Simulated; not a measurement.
## Ni3Pt: exchange against strain, a fit and a prediction

One exchange coupling of Ni3Pt was computed for several values of isotropic strain. Fit a simple law to all rows but one, and predict the row left out.

Calculated with an electronic-structure code; PBEsol; plane-wave spin-polarised DFT, collinear, PAW, exchange couplings from one run's states; PAW set soft_1.

In doubt: couplings from runs with rigid moments are approximate, which bears on exchange couplings and what follows from them.

## (1) The starting structure

Symmetry: I4/mmm, No. 139, tetragonal system. The conventional cell has a = 3.630 Å, b = 3.630 Å, c = 7.207 Å, α = 90.00°, β = 90.00°, γ = 90.00°. Nearest to Ni lie 4 Pt at 2.56 Å and 8 Ni at 2.56 to 2.57 Å. Ni has 8 Ni at 2.56 Å and 4 Pt at 2.57 Å nearest. Pt has 12 Ni at 2.56 to 2.57 Å nearest. Farther neighbours are not listed.

As a file:

```cif
data_structure
_symmetry_space_group_name_H-M 'I4/mmm'
_symmetry_Int_Tables_number 139
_cell_length_a 3.6297
_cell_length_b 3.6297
_cell_length_c 7.2068
_cell_angle_alpha 90.000
_cell_angle_beta 90.000
_cell_angle_gamma 90.000
_cell_volume 94.95
loop_
_atom_site_label
_atom_site_type_symbol
_atom_site_symmetry_multiplicity
_atom_site_Wyckoff_symbol
_atom_site_fract_x
_atom_site_fract_y
_atom_site_fract_z
_atom_site_occupancy
Ni1 Ni 4 d 0.00000 0.50000 0.25000 1
Ni2 Ni 2 b 0.50000 0.50000 0.00000 1
Pt1 Pt 2 a 0.00000 0.00000 0.00000 1
```

## (2) The reference run

input.yaml

```yaml
crystal:
  lattice:
    - [-1.81486819, 1.81486819, 3.6033856]
    - [1.81486819, -1.81486819, 3.6033856]
    - [1.81486819, 1.81486819, -3.6033856]
  atoms:
    - { symbol: Ni, position: [0.75, 0.25, 0.5], spin: 0.7 }
    - { symbol: Ni, position: [0.25, 0.75, 0.5], spin: 0.7 }
    - { symbol: Ni, position: [0.5, 0.5, 0.0], spin: 0.6 }
    - { symbol: Pt, position: [0.0, 0.0, 0.0] }
magnetization:
  spin_polarized: true
kpoints:
  mp_grid: { grid: [16, 16, 16] }
  band_path:
    path:
      - [0.0, 0.0, 0.0]
      - [0.0, 0.0, 0.5]
      - [0.25, 0.25, 0.25]
      - [0.0, 0.5, 0.0]
      - [0.0, 0.0, 0.0]
      - [0.5, 0.5, -0.5]
      - [0.3134174403, 0.6865825597, -0.3134174403]
    npoints: 11
hamiltonian:
  xc: pbesol
  pseudopotentials: { kind: paw, paw: { folder: soft_1 }, xc_functional: pbe }
scf:
  occupations: { method: fermi_dirac, width: 0.1 }
  lower_state_search: "off"
output:
  write_bands: true
  eigenstates:
    nscf_kmesh: { grid: [16, 16, 16] }
    top_band: c72
    exchange_couplings: { magnetic: [{ species: Ni }] }
checkpoint:
  read: ground.run
```

Command:

```sh
$ dft run input.yaml --threads 4 --pin off --max-ram 8192MiB --backend cpu --events-out ev --progress --plain --runs-dir out
```

Numbers of over 12 decimals in the logs are rounded to 6 here.

The program printed:

```text
[...]
k-point 0 ↑: bands = [... 32 lower, 19.0416, 19.1999, 19.3258, 19.3258, 19.7270, 21.8395, 26.9318, 26.9318, ... 5 higher]
  k-point 1 ↑: bands = [... 32 lower, 18.9979, 19.0455, 19.1418, 19.3128, 19.6136, 22.2296, 26.5497, 26.5749, ... 5 higher]
  k-point 2 ↑: bands = [... 32 lower, 18.4901, 18.9085, 18.9814, 19.2682, 19.3693, 23.1080, 25.6975, 25.6982, ... 5 higher]
  k-point 348 ↓: bands = [... 32 lower, 19.7231, 19.8381, 19.9131, 20.1382, 20.1382, 20.3586, 21.6830, 21.6830, ... 5 higher]
[key lines of the parts left out:]
SCF converged after 2 iterations
Magnetization: 2.2518 μB (37.1259 up, 34.8741 down)
Free energy (F): -29800.675288 eV
Fermi energy:    19.643494 eV
```

Wall time 6.6 min (4 threads of Arm Neoverse V1, shared host); peak memory 2.2 GiB.

No rotation is typed; constrained moments failed or did not fit here, and the run fell back to rigid ones.

The state is ferromagnetic, the couplings are taken by the formula for rigid moments, and E = −Σ J_ij e_i·e_j over ordered pairs of unit vectors. The series follows the Ni–Ni pairs at 2.57 Å that are the strongest in this run. The other runs scale the cell and the atoms with it by 1 + ε, without relaxing, and converge the same order anew.

## (3) The series

| strain ε (%) | J (meV) | mean-field temperature (K) | largest moment (μB) | cheapest rotation on the mesh | gap |
| --- | --- | --- | --- | --- | --- |
| -4 | 1.908 | 215 | 0.55 | not negative | none |
| -2 | ? | ? | ? | ? | ? |
| -1 | 2.646 | 288 | 0.65 | not negative | none |
| 0 | 2.837 | 305 | 0.68 | not negative | none |
| +1 | 3.01 | 319 | 0.70 | not negative | none |
| +2 | 3.168 | 329 | 0.72 | not negative | none |
| +4 | 3.439 | 345 | 0.76 | not negative | none |

The cheapest rotation is the lowest energy of a small turn of the moments; a negative one marks a state that is not the lowest by its couplings. Wanted: J at strain ε = -2 %.

## (4) The fit

J is a net of several terms, and no law is assured; as a first guess try a power of the distance, |J| ∝ d^(−n), a straight line of ln|J| against ln(1 + ε): ln|J| = a + b ln(1 + ε), with n = −b.

| x = ln(1 + ε) | y = ln\|J\| | x − x̄ | y − ȳ | fit |
| --- | --- | --- | --- | --- |
| -0.04082 | 0.6461 | -0.0438 | -0.379 | 0.7028 |
| -0.01005 | 0.9730 | -0.0131 | -0.0523 | 0.9292 |
| 0 | 1.043 | -0.00302 | 0.0174 | 1.003 |
| 0.009950 | 1.102 | 0.00693 | 0.0766 | 1.076 |
| 0.01980 | 1.153 | 0.0168 | 0.128 | 1.149 |
| 0.03922 | 1.235 | 0.0362 | 0.210 | 1.292 |

With x̄ = 0.003017 and ȳ = 1.025, least squares gives b = Σ(x − x̄)(y − ȳ)/Σ(x − x̄)² = 7.357 and a = ȳ − b x̄ = 1.003. At x = -0.02020 the line gives y = 0.8545, so J = 2.35 meV.

## (5) Outcome

| Item | Value |
| --- | --- |
| J predicted by the fit | 2.35 meV |
| J of the withheld run | 2.43 meV |
| mean-field temperature of the withheld run | 268 K |
| largest moment of the withheld run | 0.625 μB |
| its cheapest rotation and gap | not negative, none |

In words: The fit predicts 2.35 meV, and the withheld run gave 2.43 meV: a miss of 3.3 %. The line holds the rows used within 6 % of J. No exponent is read from so poor a fit.

To bear in mind: Computed site moments are counted inside spheres whose size follows the cell. Couplings at rigid moments can miss size and sign. Atoms were strained with the cell and not relaxed. Temperatures are mean-field values for classical spins, which lie above the model's own transition. Against total energies, removing the moments altogether costs 23 meV a magnetic atom in free energy at this smearing and 39 meV at zero width, no more than the order of the 39 meV that disordering costs in the model, so a model of fixed moments is doubtful. The cell is a computed entry of a database, at its computed volume; whether it is the phase that this substance takes at low temperature was not checked, so the results belong to this structure alone. The self-consistent state leaves out spin–orbit coupling, though moments sit on 4d or 5d atoms. The program's own search for lower states was off in the run that this rests on.

[Logs and program files are shortened in this print: banners, set-up blocks, solver, clock and traceback lines can be left out without a mark of their own.]

[Logs are printed without paths, hosts, clocks, repeated set-up lines and the standing remarks that a program may print on its own settings, such as how far it seeks lower states.]

[Hosts, paths, dates, database ids (printed as entryN), source tags and the programs' standing remarks are cut or masked in the printed files.]

[Where a cell is said to come from a database of computed structures, the database is the Materials Project.]
